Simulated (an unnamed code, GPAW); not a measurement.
# HfS2 (model structure) sheet: optical absorption, part 2 of 2

A sheet has no bulk dielectric constant, so the results for HfS2 (model structure) are given per area. The structure is a model built here, which may or may not match a known phase. The cell is first relaxed with the unnamed code.

GPAW 26.7.0; DFT, RPBE, plane-wave PAW (GPAW data sets), scalar-relativistic, RPA, optical limit.

So far: Starting point; Relaxation.

## 3. Ground state

The self-consistent density comes first; it also tells whether there is a gap, which decides the occupations and the need for a Drude term.

This step: DFT, RPBE, plane-wave PAW (GPAW data sets), scalar-relativistic, ground state (GPAW 26.7.0).

The cell differs from the one that the last finished run ended in (c 29.615 → 18.805 Å).

Contents of gs.py:

```python
from ase import Atoms
from ase.dft.bandgap import bandgap
from gpaw import GPAW, PW, FermiDirac

atoms = Atoms(['Hf', 'S', 'S'],
              cell=[[3.689900151085, -0.000081285413, 0.000000000000],
                    [1.845020470776, 3.195506625561, 0.000000000000],
                    [0.000000000000, 0.000000000000, 18.805061010000]],
              scaled_positions=[[0.999700267300, 0.999700267300, 0.500000000000],
                                [0.333033600633, 0.333033600633, 0.576866898300],
                                [0.666366933967, 0.666366933967, 0.423133101700]],
              pbc=[True, True, False])
atoms.calc = GPAW(mode=PW(400), xc='RPBE', kpts={'size': (7, 7, 1), 'gamma': True},
                  occupations=FermiDirac(0.05), maxiter=150, txt='gs.txt')
print('energy (eV)', atoms.get_potential_energy())
print('Fermi level (eV)', atoms.calc.get_fermi_level())
print('valence electrons', atoms.calc.get_number_of_electrons())
print('gap (eV)', bandgap(atoms.calc, output=None)[0])
print('direct gap (eV)', bandgap(atoms.calc, direct=True, output=None)[0])
atoms.calc.write('gs.gpw')
```

Started as:

```sh
OMP_NUM_THREADS=1 python gs.py
```

Numbers of over 12 decimals in the logs are rounded to 6 here.

Output:

```text
__  _  _
 | _ |_)|_||  |
 |__||  | ||/\| - 26.7.0

Versions:
  Python: 3.12.14
  ASE:    3.29.0
  Numpy:  2.5.5
  Scipy:  1.18.1
  Libxc:  7.0.0

Input parameters:
  mode=PW(ecut=400.0),
  kpts=MonkhorstPack(size=(7, 7, 1), gamma=True),
  maxiter=150,
  occupations=Occupations(name='fermi-dirac', width=0.05, fixmagmom=False),
  xc=XC(name='RPBE')

Diagonalizing LCAO Hamiltonian
Converting LCAO to pw mode

       S          Hf

             S

Atoms  # Å, Bohr magnetons
|   | symbol |        x |        y |         z |    initial magnetic moments |
| 0 |     Hf | 5.533262 | 3.194468 |  9.402531 | ( 0.0000,  0.0000,  0.0000) |
| 1 |      S | 1.843315 | 1.064184 | 10.848017 | ( 0.0000,  0.0000,  0.0000) |
| 2 |      S | 3.688288 | 2.129326 |  7.957044 | ( 0.0000,  0.0000,  0.0000) |

Unit cell  # Å
| periodic |        x |         y |         z |   lengths |    angles |
|      yes | 3.689900 | -0.000081 |  0.000000 |  3.689900 | 90.000000 |
|      yes | 1.845020 |  3.195507 |  0.000000 |  3.689900 | 90.000000 |
|       no | 0.000000 |  0.000000 | 18.805061 | 18.805061 | 60.000000 |

Number of symmetries: 2
Symmetry operations  # r_c * U_cc + t_c -> r_c
|   | kind |            matrix            |
| 0 |  E   |  1, 0, 0,  0, 1, 0,  0, 0, 1 |
| 1 |  σ   |  0, 1, 0,  1, 0, 0,  0, 0, 1 |

BZ-sampling:
  Number of BZ points: 49
  Number of IBZ points: 16

  Monkhorst-Pack size: [7, 7, 1]
  Monkhorst-Pack shift: [0, 0, 0]

K-points  # in reciprocal-cell coordinates
|     |                                coordinates |     weight |
|   0 | (  0.00000000,   0.00000000,   0.00000000) | 0.02040816 |
|   1 | (  0.14285714,  -0.14285714,   0.00000000) | 0.04081633 |
|   2 | (  0.14285714,   0.00000000,   0.00000000) | 0.08163265 |
|   3 | (  0.14285714,   0.14285714,   0.00000000) | 0.04081633 |
|   4 | (  0.28571429,  -0.28571429,   0.00000000) | 0.04081633 |
|   5 | (  0.28571429,  -0.14285714,   0.00000000) | 0.08163265 |
|   6 | (  0.28571429,   0.00000000,   0.00000000) | 0.08163265 |
|   7 | (  0.28571429,   0.14285714,   0.00000000) | 0.08163265 |
|   8 | (  0.28571429,   0.28571429,   0.00000000) | 0.04081633 |
|   9 | (  0.42857143,  -0.42857143,   0.00000000) | 0.04081633 |
| ... |                                            |            |
|  15 | (  0.42857143,   0.42857143,   0.00000000) | 0.04081633 |

Plane wave coefficients: 4076
Cutoff: 400.0 eV

Spin-components: 1 (collinear spins)
Bands:           19
Projectors:      16
Spin-degeneracy: 2
Datatype:        complex128

Parallelization:
  kpt:    1
  domain: 1
  band:   1

Density:
  Valence electrons: 24.0
  Components: 1
  Grid points: [18 18 90]
  Charge: 0.0  # |e|

Potential:
  Grid points: [18 18 90]

species:
  Hf:
    name:    Hafnium
    id:
    Z:       72.0
    valence: 12
    core:    60
    charge:  0.0  # [|e|]
    compensation charges:
      type: gauss
      rc: 0.41  # [Å]
      lmax: 2
    cutoffs:
      filter: 2.36  # [Å]
      core: 4.02  # [Å]
    projectors
    | kind |    occ | energy [eV] | rcut [Å] |
    |   5s |  2.000 |     -66.835 |    1.397 |
    |   6s |  2.000 |      -5.043 |    1.397 |
    |   5p |  6.000 |     -35.601 |    1.307 |
    |   6p |  0.000 |      -1.407 |    1.307 |
    |   5d |  2.000 |      -2.651 |    1.334 |
    |    d |        |      24.560 |    1.334 |

    Using partial waves for Hf as LCAO basis

  S:
    name:    Sulfur
    id:
    Z:       16.0
    valence: 6
    core:    10
    charge:  0.0  # [|e|]
    compensation charges:
      type: gauss
      rc: 0.24  # [Å]
      lmax: 2
    cutoffs:
      filter: 1.77  # [Å]
      core: 1.66  # [Å]
    projectors
    | kind |    occ | energy [eV] | rcut [Å] |
    |   3s |  2.000 |     -17.247 |    0.974 |
    |   3p |  4.000 |      -6.991 |    0.979 |
    |    s |        |       9.964 |    0.974 |
    |    p |        |      20.220 |    0.979 |
    |    d |        |       0.000 |    0.900 |

    Using partial waves for S as LCAO basis

Reference energy: -431621.718146  # eV

eigensolver:
  PPCG
  Converge bands: occupied
  niter=2

density mixing:
  MSR1-Mixer
  Pratt-step length: 0.05
  Maximum mixing coefficient: 0.75
  Old densities: 10
  SVD Regularization: 0.005
  Good broyden scale: 1.0
  Trust region scale: 1.0
  Backstep threshold: 4.0
  History deletion threshold: 6.0
  Fourier metric: weight=20.0, sigma=0.015

occupation numbers:
  Fermi-Dirac:
    width: 0.0500  # eV

poisson solver:
  ecut: 3200.0  # eV

xc functional:
  name: RPBE with 2 nearest neighbor stencil

convergence criteria:
- Maximum [total energy] change in last 3 cyles: 0.0005 eV / valence electron
- Maximum integral of absolute [dens]ity change: 0.0001 electrons / valence electron
- Maximum integral of absolute [eigenst]ate change: 4e-08 eV^2 / valence electron
maximum number of iterations: 150

SCF iterations
|iter     |      energy | eigst |  dens |
|iter:   1||  -20.375641 | -0.09 |       |
|iter:   2||  -20.164986 | -1.55 | -0.99 |
|iter:   3||  -19.484461 | -1.03 | -1.04 |
|iter:   4||  -19.488852 | -2.17 | -1.53 |
|iter:   5||  -19.493571c| -2.92 | -1.81 |
|iter:   6||  -19.492787c| -3.16 | -2.06 |
|iter:   7||  -19.492828c| -4.16 | -3.22 |
|iter:   8||  -19.492835c| -4.71 | -3.58 |
|iter:   9||  -19.492835c| -5.23 | -4.35c|
|iter:  10||  -19.492836c| -5.67 | -4.99c|
|iter:  11||  -19.492836c| -6.16 | -5.29c|
|iter:  12||  -19.492836c| -6.58 | -5.40c|
|iter:  13||  -19.492836c| -7.07 | -5.87c|
|iter:  14||  -19.492836c| -7.47c| -6.18c|

Converged in 14 steps
Energy contributions relative to reference atoms: (reference = -431621.718146)

Energy contributions:
  Kinetic:          17.261256
  Coulomb:         -20.542069
  Zero:             -0.322739
  External:          0.000000
  Xc:              -15.889283
  Entropy:          -0.000000
  Spinorbit:         0.000000
  ----------------------------
  Free energy:     -19.492836
  Extrapolated:    -19.492836

dipole moment: (20.062989, 11.582783, -0.000075)  # |e|*Ang

Fermi level: -2.186
Eigenvalues  # (at kpt = [0.000, 0.000, 0.000])
| band index |      eig [eV] | occ [0-2] |
|          0 |       -64.906 |     2.000 |
|        ... |               |           |
|          4 |       -15.498 |     2.000 |
|          5 |       -14.178 |     2.000 |
|          6 |        -6.699 |     2.000 |
|          7 |        -5.412 |     2.000 |
|          8 |        -5.412 |     2.000 |
|          9 |        -3.622 |     2.000 |
|         10 |        -2.904 |     2.000 |
|         11 |        -2.904 |     2.000 |
|         12 |        -0.753 |     0.000 |
|         13 |        -0.752 |     0.000 |
|         14 |         0.006 |     0.000 |
|         15 |         2.408 |     0.000 |
|         16 |         2.780 |     0.000 |
|         17 |         2.780 |     0.000 |
|         18 |         3.158 |     0.000 |

Gap: 1.491 eV
Transition (v -> c):
  (s=0, k=0, n=11, [0.00, 0.00, 0.00]) -> (s=0, k=15, n=12, [0.43, 0.43, 0.00])
Direct/indirect transitions are different
Direct gap: 2.151 eV
Transition at: (s=0, k=0, n=11, [0.00, 0.00, 0.00])
vacuum-level: 3.529  # V

--- standard output ---
energy (eV) -19.492836
Fermi level (eV) -2.185885
valence electrons 24.0
gap (eV) 1.490603
direct gap (eV) 2.151023
```

Read-outs, printed or worked out from the files:

```
energy                 : -19.49 eV
Fermi energy           : -2.186 eV
gap on the k-mesh      : 1.491 eV
direct gap on the mesh : 2.151 eV
electrons              : 24
```

There is a gap, 1.49 eV on this mesh (points off the mesh can give less), so no carriers' term is needed.

## 4. Bands for the response

At the fixed density, many empty bands are solved on the mesh of the response, since the spectrum sums over them.

This step: DFT, RPBE, plane-wave PAW (GPAW data sets), scalar-relativistic, bands at fixed density (GPAW 26.7.0).

Contents of nscf.py:

```python
from ase.dft.bandgap import bandgap
from gpaw import GPAW, FermiDirac

calc = GPAW('gs.gpw').fixed_density(kpts={'size': (20, 20, 1), 'gamma': True}, nbands=55, convergence={'bands': 49},
                                    occupations=FermiDirac(0.001), txt='nscf.txt')
print('gap (eV)', bandgap(calc, output=None)[0])
print('direct gap (eV)', bandgap(calc, direct=True, output=None)[0])
print('top band over the Fermi level (eV)', min(calc.get_eigenvalues(kpt=k)[48] for k in range(len(calc.get_ibz_k_points()))) - calc.get_fermi_level())
calc.write('full.gpw', mode='all')
```

Started as:

```sh
OMP_NUM_THREADS=1 python nscf.py
```

Output:

```text
Diagonalizing LCAO Hamiltonian
Converting LCAO to pw mode
convergence criteria:
- Maximum integral of absolute [eigenst]ate change: 4e-08 eV^2 / valence electron
maximum number of iterations: 150

SCF iterations
|iter     |      energy | eigst |  dens |
|iter:   1||             | +3.41 |       |
|iter:   2||             | +2.09 |       |
|iter:   3||             | +1.18 |       |
|iter:   4||             | +0.06 |       |
|iter:   5||             | -0.82 |       |
|iter:   6||             | -1.72 |       |
|iter:   7||             | -2.41 |       |
|iter:   8||             | -3.19 |       |
|iter:   9||             | -3.83 |       |
|iter:  10||             | -4.54 |       |
|iter:  11||             | -5.13 |       |
|iter:  12||             | -5.79 |       |
|iter:  13||             | -6.34 |       |
|iter:  14||             | -6.88 |       |
|iter:  15||             | -7.33 |       |
|iter:  16||             | -7.75c|       |
SCF steps: 16
  __  _  _
 | _ |_)|_||  |
 |__||  | ||/\| - 26.7.0

Versions:
  Python: 3.12.14
  ASE:    3.29.0
  Numpy:  2.5.5
  Scipy:  1.18.1
  Libxc:  7.0.0

Input parameters:
  mode=PW(ecut=400.0),
  convergence={'bands': 49},
  gpts=array([18, 18, 90]),
  kpts=MonkhorstPack(size=(20, 20, 1), gamma=True),
  maxiter=150,
  nbands=55,
  occupations=Occupations(name='fermi-dirac', width=0.001, fixmagmom=False),
  parallel={},
  xc=XC(name='RPBE')

--- standard output ---
gap (eV) 1.460431
direct gap (eV) 2.151023
top band over the Fermi level (eV) 17.490003
```

Numbers from this step:

```
gap on the k-mesh : 1.460 eV
```

## 5. Dielectric function, RPA

Local fields let the induced charge screen the field inside the cell, which as a rule lowers ε, most along directions where the density is uneven.

This step: DFT, RPBE, plane-wave PAW (GPAW data sets), scalar-relativistic, RPA, optical limit (GPAW 26.7.0).

Contents of df.py:

```python
from gpaw.response.df import DielectricFunction

df = DielectricFunction('full.gpw', frequencies={'type': 'nonlinear', 'domega0': 0.03, 'omega2': 8},
                        ecut=30,
                        eta=0.2,
                        nbands=49,
                        truncation='2D',
                        txt='df.txt')
for direction in ['x', 'y', 'z']:
    df.get_polarizability(xc='RPA', direction=direction, filename=f'df_{direction}.csv')
```

Started as:

```sh
OMP_NUM_THREADS=1 python df.py
```

Output:

```text
Using integrator: PointIntegrator
NonLinearFrequencyDescriptor(from 0.000 to 83.625 eV, 524 points)
Nonperiodic BCs:  [False False  True]
Using integrator: PointIntegrator
NonLinearFrequencyDescriptor(from 0.000 to 83.625 eV, 524 points)
Nonperiodic BCs:  [False False  True]

Calculating chi0 body with:
    Ground state adapter containing:
    Number of spins: 1
    Number of kpoints: 400
    Number of irreducible kpoints: 111
    Number of completely occupied states: 12
    Number of partially occupied states: 12

    Linear response parametrization:
    q_c: [0.0, 0.0, 0.0]
    Number of frequency points: 524
    Planewave cutoff: 30.0
    Number of bands: 49
    Number of planewaves: 83
    Broadening (eta): 0.2

Integrating chi0 body.

Symmetries of q_c:
    Direct symmetries (Uq -> q): 2
    Indirect symmetries (TUq -> q): 2
In total 4 allowed symmetries.

111 groups of equivalent kpoints. 72.250000% reduction.

Integral kind: spectral function

Calculating chi0 optical extensions with:
    Ground state adapter containing:
    Number of spins: 1
    Number of kpoints: 400
    Number of irreducible kpoints: 111
    Number of completely occupied states: 12
    Number of partially occupied states: 12

    Linear response parametrization:
    Number of frequency points: 524
    Planewave cutoff: 30.0
    Number of bands: 49
    Number of planewaves: 83
    Broadening (eta): 0.2
Integrating chi0 head and wings.

Symmetries of q_c:
    Direct symmetries (Uq -> q): 2
    Indirect symmetries (TUq -> q): 2
In total 4 allowed symmetries.

111 groups of equivalent kpoints. 72.250000% reduction.

Integral kind: spectral function wings
```

Read-outs, printed or worked out from the files:

- static polarisability along x: 3.362 Å
- strongest absorbance peak: 6.219 eV
- peak absorbance: 13.12 %

Some rows of df_x.csv (energy; Re and Im without local fields; Re and Im with them):

```text
0.000000, 3.810962, 0.000000, 3.362015, 0.000000
0.460735, 3.876081, 0.059346, 3.416986, 0.050027
0.943989, 4.109660, 0.146721, 3.613517, 0.122988
1.451455, 4.662091, 0.341246, 4.074449, 0.282206
1.984998, 6.087445, 1.248864, 5.246979, 0.996579
2.546682, 5.426726, 6.509621, 5.108942, 5.272622
3.138794, 0.293527, 3.519256, 0.391955, 3.232006
3.763875, 1.095864, 1.671066, 0.995040, 1.514824
4.424758, 2.119942, 1.886143, 1.899604, 1.677116
5.124608, 2.852292, 3.258682, 2.589452, 2.778472
5.866977, 1.044302, 4.014469, 1.196400, 3.480657
6.655862, -0.235379, 3.375256, -0.047231, 3.181519
7.495775, -0.859621, 2.180111, -0.842229, 2.149594
8.391833, -0.569246, 1.824072, -0.664321, 1.702666
9.349861, -0.654187, 1.735193, -0.760166, 1.481926
10.376517, -1.044360, 1.249438, -1.044896, 0.996228
11.479449, -0.644349, 0.938492, -0.630184, 0.572419
12.667487, -0.655193, 0.927259, -0.422071, 0.626371
13.950874, -0.895760, 0.784901, -0.442043, 0.683282
15.341572, -0.829229, 0.502714, -0.481835, 0.592631
16.853625, -0.674530, 0.264694, -0.444075, 0.350177
```

Values under the direct gap are tails of Lorentzian lines. Absorbance of the free sheet, E ∥ x or y against photon energy; read off at these points:

```csv
photon energy (eV),"absorbance of the free sheet, E ∥ x or y (%)"
0.00,0
0.50,0.0175
1.00,0.0856
1.50,0.294
2.00,1.32
2.50,7.09
2.78,9.86
3.00,7.31
3.50,4.38
4.00,3.54
4.50,4.73
5.00,6.76
5.50,10.6
6.00,12.0
6.23,13.1
6.50,11.7
7.00,12.0
7.50,9.27
8.00,8.84
8.50,8.40
9.00,8.59
9.50,8.43
10.00,7.68
10.50,5.76
11.00,4.76
11.50,4.02
12.00,4.38
12.50,4.88
13.00,5.13
13.50,5.65
14.00,5.70
14.50,5.24
15.00,5.30
15.50,5.28
16.00,4.80
16.50,3.91
17.00,3.57
```

The Im polarisability per area has structure finer than the step of the table below, so its rows give means over 0.5 eV, whole bins alone (the curve runs from 0 to 17.4 eV). Peaks (eV: height): E ∥ x or y 2.74: 6.26, 6.18: 3.83; E ∥ z 12.10: 0.255.

Values under the direct gap are tails of Lorentzian lines. The Im polarisability per area by photon energy; means over each step:

```csv
photon energy (eV),E ∥ x or y (Å),E ∥ z (Å)
0.5,0.0558,2.8e-4
1.0,0.138,5.8e-4
1.5,0.325,9.2e-4
2.0,1.20,0.00141
2.5,4.65,0.00265
3.0,4.40,0.00434
3.5,2.16,0.00682
4.0,1.46,0.0119
4.5,1.67,0.0120
5.0,2.35,0.0116
5.5,3.36,0.0185
6.0,3.61,0.0376
6.5,3.34,0.0542
7.0,3.01,0.0461
7.5,2.21,0.0425
8.0,1.92,0.0495
8.5,1.73,0.0657
9.0,1.66,0.0644
9.5,1.51,0.0706
10.0,1.31,0.0856
10.5,0.943,0.129
11.0,0.721,0.143
11.5,0.586,0.186
12.0,0.608,0.244
12.5,0.646,0.207
13.0,0.659,0.207
13.5,0.697,0.211
14.0,0.671,0.186
14.5,0.604,0.194
15.0,0.588,0.267
15.5,0.563,0.290
16.0,0.487,0.312
16.5,0.390,0.365
17.0,0.349,0.399
```

Table of Re polarisability per area by photon energy:

```csv
photon energy (eV),E ∥ x or y (Å),E ∥ z (Å)
0,3.36,0.333
1,3.65,0.334
2,5.30,0.339
3,0.156,0.347
4,1.32,0.356
5,2.62,0.369
6,1.03,0.399
7,-0.675,0.376
8,-0.770,0.407
9,-0.791,0.421
10,-0.950,0.467
11,-0.838,0.473
12,-0.452,0.451
13,-0.350,0.430
14,-0.451,0.423
15,-0.438,0.523
16,-0.522,0.511
17,-0.417,0.485
```

## 6. Outcome

```
static polarisability along x : 3.36 Å
strongest absorbance peak     : 6.22 eV
peak absorbance               : 13.1 %
```

In words: At this level (RPBE, RPA) the HfS2 sheet has a static in-plane polarisability of 3.36 Å and absorbs 3.4 % of green light at normal incidence. In the base run the highest peak of the absorbance is 13.1 % of normally incident light, at 6.22 eV (E ∥ x, up to 17 eV). On the mesh the gap is 1.46 eV and the least direct gap 2.15 eV, so on this mesh the band edges lie at different points. Excitons and phonon-assisted transitions are missing; RPBE gaps are as a rule too small, which pulls the onset down and the polarisability up. Spin-orbit coupling is left out although heavy atoms are present. The sum runs over mesh points, so small or evenly spaced maxima can still be ripples of the mesh. The curves end at 17 eV, about where the summed bands run out. GPAW gives the polarisability directly, with the Coulomb interaction cut off across the sheet. In this version of GPAW the matrix elements of the optical limit are incomplete, which can lower ε − 1 by up to a tenth where first-row anions or d states rule, and shift it by more in d metals.

[Machine, clock and banner lines and Python warnings are left out of the logs.]

[Logs are printed without paths, hosts, clocks, repeated set-up lines and the standing remarks that a program may print on its own settings, such as how far it seeks lower states.]

[Hosts, paths, dates, database ids (printed as entryN), source tags and the programs' standing remarks are cut or masked in the printed files.]
